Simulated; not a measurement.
# The substitutional impurity Nb_Si in SiC (P6_3mc) at charge +1, part 2 of 2

How does the lattice of SiC (P6_3mc) respond to Nb_Si at charge +1, and which states lie at the filling edge? The model is a cell of 108 host atoms with 1 Si taken out and 1 Nb put in.

Plane-wave PAW DFT, r2SCAN; relaxation and single points of a defect supercell at fixed charge in a uniform background.

So far: Set-up; Geometry, r2SCAN.

**3. Single point on the relaxed structure**

Level of this step: plane-wave PAW DFT, r2SCAN; single point of a charged defect supercell on the structure relaxed with r2SCAN; PAW set soft_1.

Defect states can disperse in a cell of this size, so the energy is taken again at a 2×2×2 shifted mesh, on the relaxed structure. This run also reports how far each state near the gap is spread.

The sampling is now a 2×2×2 shifted mesh.

qp1.point/input.yaml reads:

```yaml
crystal:
  checkpoint: "../qp1.relax.run"
  host: checkpoint
total_charge: 1
basis:
  ecutwfc: 500
  xc_grid: 2
hamiltonian:
  xc: r2scan
  pseudopotentials: { kind: paw, paw: { folder: soft_1 } }
kpoints:
  mp_grid: { grid: [2, 2, 2], shift: [0.5, 0.5, 0.5] }
scf:
  occupations: { method: fermi_dirac, width: 0.01 }
  max_iter: 100
output:
  forces: true
  eigenvalues: true
  charged_corrections:
    epsilon: [7.09, 7.09, 7.35]
    static_epsilon: [10.43, 10.43, 10.95]
    defect_position: [0.666667, 0.666667, 0.499722]
  eigenstates: { localisation: true }
  populations: true
  band_densities: [{ bands: [v1, v1] }, { bands: [c1, c1] }]
  write_density: true
  write_potential: true
  volumetric_format: npy
checkpoint:
  read: "../qp1.relax.run"
  write: "../qp1.point.run"
  compress: false
  write_wavefunctions: false
  write_every: 100000
```

Run with:

```bash
dft run input.yaml --threads 4 --pin off --max-ram 15073MiB --backend cpu --events-out ev --progress --plain --runs-dir out
```

Numbers of over 12 decimals in the logs are rounded to 6 here.

Log:

```text
[...]
crystal.checkpoint: the structure is that of <dir>, a `relax` run, at its step 6: its result, under r2scan at a charge of 1 e; 108 atoms read, 0 with a starting moment; crystal.structure_sha256 for this input is
[...]
Crystal: 108 atoms, lattice volume = 1116.095 Å³
Basis set: ecut = 500 eV, 28399 PW (Γ), exchange–correlation on 144×144×240 points (8 copies of the dense FFT grid, shifted against one another)
Bands: 328, of which v1, the nominal top of the filled ones, is band 220 counted from 1 (219 counted from 0)
Symmetry: 1 space group operations
[...]
k-points: 4 of 8 (time reversal used)
[...]
SCF iter   7: F=-52064.607973 eV  HF=-52064.607973 eV  |F-HF|=1.64e-8  |Δ(HF+E_count)|=   4.67e-7  Δρ=2.20e-6  dr2=4.80e-8  dr2_τ=4.69e-9  ethr=2.27e-11  ⟨swp⟩=13.5  Hψ=9654  notcnv=0
SCF 1 converged in 7 iterations: F = -52064.607973 eV  dr2 = 4.80e-8
[...]
SCF converged after 7 iterations
Free energy (F): -52064.607973 eV
[...]
Internal energy: -52064.607973 eV  (E = F + TS)
E sigma→0 (E₀):  -52064.607973 eV
Fermi energy:    10.535185 eV
[...]
--- Forces (eV/Å), atoms counted from 1 ---
  atom   1  Si     0.04122821    -0.02087053     0.03563590
  atom   2  Si    -0.04831654     0.02903657     0.03671570
  [... 2 atoms left out ...]
  atom   5  Si    -0.06140934    -0.10593246    -0.00383139
  [... 23 atoms left out ...]
  atom  29  Si     0.10720614    -0.05503343    -0.02477678
  [... 23 atoms left out ...]
  atom  53  Si     0.06443705     0.10653569    -0.00254717
  [... 5 atoms left out ...]
  atom  59  C     -0.33521405    -0.10156323    -0.14433003
  [... 11 atoms left out ...]
  atom  71  C     -0.07207516     0.04610726    -0.04673416
  [... 5 atoms left out ...]
  atom  77  Si     0.03202160    -0.04520824     0.05501286
  [... 11 atoms left out ...]
  atom  89  Si     0.09324900    -0.06370107    -0.02524324
  [... 11 atoms left out ...]
  atom 101  Nb     0.32006794    -0.16414640     0.20328504
  [... 2 atoms left out ...]
  atom 104  C      0.05527371    -0.05233183    -0.02467593
  [... 2 atoms left out ...]
  atom 107  C     -0.09072375     0.33455384    -0.13533337
  [... 1 atom left out ...]
  max |Σ_I F_I| component: 6.14e-2 eV/Å
[...]
F Makov-Payne    = n/a  (the rows are of the electrons' constant alone; dft place-levels tells what screens the charge)
[...]
--- Band table (eV) ---
[...]
[... further k-points left out ...]
--- Löwdin populations: 108 sites ---
  site symbol       q [e]
     0     Si      2.9250
     1     Si      2.9288
  [... 2 atoms left out ...]
     4     Si      2.9467
  [... 23 atoms left out ...]
    28     Si      2.9408
  [... 23 atoms left out ...]
    52     Si      2.9468
  [... 5 atoms left out ...]
    58      C      4.9021
  [... 11 atoms left out ...]
    70      C      4.9004
  [... 5 atoms left out ...]
    76     Si      2.9439
  [... 11 atoms left out ...]
    88     Si      2.9409
  [... 11 atoms left out ...]
   100     Nb     11.8851
  [... 2 atoms left out ...]
   103      C      4.8910
  [... 2 atoms left out ...]
   106      C      4.9024
  [... 1 atom left out ...]
  spilling = 0.009889 (of n_electrons = 440.000000)
--- Band densities, each state counted as filled ---
  window                                       electrons  max residual (eV)  cut levels
  bands: [v1, v1]                               2.000000             3.1e-9           0
  bands: [c1, c1]                               2.000000             3.6e-4           0
```

It took 3.7 min on 4 threads of Arm Neoverse V1, shared host; peak memory 8.1 GiB; 15 min of CPU time.

In the SCF lines HF is the Harris–Foulkes energy and dr2 the Hartree energy of the density residual, in eV; the loop may stop once dr2 is under the threshold and the program's other checks hold. Hψ counts applications of the Hamiltonian.

Under r2SCAN at a 2×2×2 shifted mesh the largest force component on this structure is 0.34 eV/Å, so it isn't at rest in these settings.

States next to the filling edge at the first k-point, on the run's own zero (eigenstates.tsv). The participation number counts the atoms that a state is spread over, of 108; bands count from 0.

```
spin  band  energy (eV)  occupation  participation  largest share on  share
both   214        8.870        2.00           69.0               C79   0.03
both   215        8.940        2.00           68.7               C58   0.03
both   216        9.061        2.00           74.2              C108   0.03
both   217        9.102        2.00           73.1               C94   0.03
both   218        9.184        2.00           65.1               C91   0.03
both   219        9.303        2.00           73.9               C12   0.02
both   220       11.682        0.00            3.8             Nb101   0.50
both   221       11.874        0.00            3.7             Nb101   0.51
both   222       12.096        0.00           33.2             Nb101   0.13
both   223       12.237        0.00           36.1             Nb101   0.13
both   224       12.597        0.00           29.2             Nb101   0.15
```

Under r2SCAN at the first k-point of a 2×2×2 shifted mesh, the highest filled state is spread over 74 of 108 atoms, and the lowest empty one, 2.38 eV above it, is spread over 4 of 108 atoms.

Löwdin populations of the atoms near the centre, and their excess over far atoms of the same element, which can also hold differences between inequivalent host sites (the log counts sites from 0):

```csv
atom,distance from the centre (Å),electrons,excess
Nb101,0.04,11.885,-
C107,2.00,4.902,-0.071
C59,2.00,4.902,-0.072
C104,2.03,4.891,-0.083
C71,2.03,4.900,-0.073
Si29,3.11,2.941,0.007
Si89,3.11,2.941,0.008
Si5,3.11,2.947,0.013
```

Smooth density of the highest filled band in the ac plane at fractional y = 0.667, through the centre, with atoms of Si and C and Nb within 0.45 Å of it.

Values in units of 1e-2 Å⁻³, 13 rows by 16 columns, each cell a mean:
```
0.3 0.1 0.1 0.1 0.2 0.3 0.2 0.1 0.1 0.1 0.2 0.2 0.1 0.1 0.1 0.2
1.3 0.6 0.1 0.2 0.8 1.2 0.9 0.2 0.1 0.6 1.1 1.1 0.3 0.1 0.3 1.1
0.2 0.1 0.1 0.1 0.2 0.2 0.1 0.1 0.1 0.1 0.2 0.1 0.1 0.0 0.1 0.2
0.0 0.0 0.2 0.2 0.0 0.0 0.0 0.1 0.2 0.1 0.0 0.0 0.1 0.2 0.1 0.0
0.0 0.0 0.1 0.1 0.0 0.0 0.0 0.1 0.1 0.0 0.0 0.0 0.0 0.1 0.1 0.0
0.0 0.0 0.1 0.0 0.0 0.0 0.0 0.0 0.0 0.0 0.1 0.0 0.0 0.0 0.0 0.0
0.0 0.0 0.1 0.0 0.0 0.0 0.0 0.0 0.0 0.1 0.1 0.1 0.1 0.0 0.0 0.0
0.5 0.2 0.0 0.0 0.1 0.5 0.3 0.0 0.0 0.0 0.1 0.2 0.0 0.0 0.0 0.2
0.3 0.1 0.0 0.1 0.3 0.5 0.1 0.0 0.0 0.2 0.3 0.1 0.0 0.0 0.1 0.5
0.0 0.1 0.2 0.2 0.0 0.0 0.0 0.2 0.2 0.1 0.0 0.0 0.1 0.2 0.1 0.0
0.0 0.2 0.5 0.3 0.0 0.0 0.1 0.4 0.4 0.1 0.0 0.0 0.3 0.5 0.1 0.0
0.0 0.0 0.1 0.1 0.1 0.0 0.0 0.1 0.1 0.1 0.0 0.0 0.0 0.1 0.1 0.0
0.1 0.3 0.5 0.6 0.3 0.1 0.2 0.4 0.6 0.4 0.1 0.1 0.4 0.6 0.5 0.2
```
Columns run along a (9.2 Å), rows up along c (15.1 Å). Atoms in or near the plane, at fractional coordinates: Si at (0.00, 0.50), Si at (0.00, 0.00), C at (0.00, 0.87), C at (0.00, 0.37), Si at (0.33, 0.50), Si at (0.33, 0.00), C at (0.33, 0.87), C at (0.33, 0.37), Nb at (0.66, 0.50), Si at (0.67, 0.00), C at (0.67, 0.87), C at (0.67, 0.37).

Smooth density of the lowest empty band in the ac plane at fractional y = 0.667, through the centre, with atoms of Si and C and Nb within 0.45 Å of it.

Values in Å⁻³, 13 rows by 16 columns, each cell a mean:
```
0.00 0.00 0.00 0.00 0.00 0.00 0.00 0.00 0.00 0.00 0.00 0.00 0.00 0.00 0.00 0.00
0.00 0.00 0.00 0.00 0.00 0.00 0.00 0.00 0.00 0.00 0.00 0.00 0.00 0.00 0.00 0.00
0.00 0.00 0.00 0.00 0.00 0.00 0.00 0.00 0.00 0.00 0.00 0.00 0.00 0.00 0.00 0.00
0.00 0.00 0.00 0.00 0.00 0.00 0.00 0.00 0.00 0.00 0.00 0.00 0.00 0.00 0.00 0.00
0.00 0.00 0.00 0.00 0.00 0.00 0.00 0.00 0.00 0.00 0.00 0.00 0.00 0.00 0.00 0.00
0.01 0.00 0.00 0.00 0.00 0.01 0.01 0.00 0.01 0.05 0.03 0.06 0.03 0.01 0.00 0.01
0.00 0.00 0.00 0.00 0.00 0.00 0.01 0.00 0.02 0.14 0.21 0.19 0.08 0.01 0.00 0.00
0.00 0.00 0.00 0.00 0.00 0.00 0.00 0.00 0.01 0.02 0.02 0.02 0.02 0.00 0.00 0.00
0.00 0.00 0.00 0.00 0.00 0.00 0.00 0.00 0.01 0.01 0.01 0.02 0.01 0.01 0.00 0.00
0.00 0.00 0.00 0.00 0.00 0.00 0.00 0.00 0.00 0.00 0.00 0.00 0.00 0.00 0.00 0.00
0.00 0.00 0.00 0.00 0.00 0.00 0.00 0.00 0.00 0.00 0.00 0.00 0.00 0.00 0.00 0.00
0.00 0.00 0.00 0.00 0.00 0.00 0.00 0.00 0.00 0.00 0.00 0.00 0.00 0.00 0.00 0.00
0.00 0.00 0.00 0.00 0.00 0.00 0.00 0.00 0.00 0.00 0.00 0.00 0.00 0.00 0.00 0.00
```
Columns run along a (9.2 Å), rows up along c (15.1 Å). Atoms in or near the plane, at fractional coordinates: Si at (0.00, 0.50), Si at (0.00, 0.00), C at (0.00, 0.87), C at (0.00, 0.37), Si at (0.33, 0.50), Si at (0.33, 0.00), C at (0.33, 0.87), C at (0.33, 0.37), Nb at (0.66, 0.50), Si at (0.67, 0.00), C at (0.67, 0.87), C at (0.67, 0.37).

Electrostatic potential energy in the ac plane at fractional y = 0.667, through the centre, with atoms of Si and C and Nb within 0.45 Å of it. With pseudopotentials it is smooth inside the atoms' cores, unlike the true potential.

Ten even steps from '0' (-37 eV) to '9' (13 eV), each cell a mean:
```
33689973334799863335899853
67999998668999997678999987
03899984005899982016999961
25887786226877884237877873
99987899999887899999878899
99999999999999999999999999
99998899999988999999988999
99887789999877899999877899
99987889999888899999888899
99999999999999999999999999
56899987567999875457899986
53589863543798720002789743
33689963334899730003799853
67999998668999986568999987
03899984005999983137999961
25887785226877872027877873
99987889999877899889877899
99999999999999999999999999
99998899999988999999988999
99887789999877899999877899
99987889999887899999878899
99999999999999999999999999
57899987557999986568999986
53589963443799853534899743
```
Columns run along a (9.2 Å; values clipped at the 3rd and 97th percentile), rows up along c (15.1 Å). Atoms in or near the plane, at fractional coordinates: Si at (0.00, 0.50), Si at (0.00, 0.00), C at (0.00, 0.87), C at (0.00, 0.37), Si at (0.33, 0.50), Si at (0.33, 0.00), C at (0.33, 0.87), C at (0.33, 0.37), Nb at (0.66, 0.50), Si at (0.67, 0.00), C at (0.67, 0.87), C at (0.67, 0.37).

**4. Outcome**

* charge: +1
* total moment: none, the run has no spin polarisation
* energy gained in the first finished relaxation of this state as set up: 4.61 eV, from the randomly displaced start
* largest displacement from the ideal sites: 0.14 Å
* neighbours of Nb101: C 2.00, C 2.01, C 2.02, C 2.02, Si 3.10, Si 3.10, Si 3.11, Si 3.11, Si 3.11, Si 3.13, Si 3.13, Si 3.13, Si 3.13, Si 3.14 Å
* correction by place-levels, image charge and alignment (r2SCAN): 0.34 eV
* move of Nb101 off its site: 0.04 Å
* highest filled state at the first k-point: spread over 74 of 108 atoms
* lowest empty state at the first k-point: 2.38 eV above it, spread over 4 of 108 atoms

**Reading.** At charge +1 the cell relaxes by 4.61 eV from its start (a figure that depends in part on that start) in its first finished relaxation; after the last one (r2SCAN) atoms stand up to 0.14 Å from the ideal sites; at the first k-point the highest filled state is spread over 74 of 108 atoms and the lowest empty one lies 2.38 eV above it. place-levels (r2SCAN) holds charge +1 at 0 μB (lowest) and 2 μB (2.12 eV over the lowest), and puts (+1/0) at 1.84 eV above the valence top, with a gap of 2.37 eV. The energy fell by 4.610 eV from the randomly displaced start; against the sites as typed, C71 ends farthest off, by 0.14 Å, once the mean shift is taken out. Against a neutral run at the same places, place-levels reads the difference in charge as narrow (1.30 Å where it is widest against the cell, wide from 1.39 Å); the carrier so read can be that of either run. Keep in mind: r2SCAN makes the gap too small and tends to spread out bound carriers; force components of up to 0.34 eV/Å remain in a run at the final settings.

[Logs are printed without paths, hosts, clocks, repeated set-up lines and the standing remarks that a program may print on its own settings, such as how far it seeks lower states.]

[Hosts, paths, dates, database ids (printed as entryN), source tags and the programs' standing remarks are cut or masked in the printed files.]

[A defect's name tells the site on which it was built; relaxed atoms can leave that site.]

[For some hosts the program warned that the k-mesh of the response run may be too coarse for force constants and the static dielectric constant; such warnings are not shown here.]
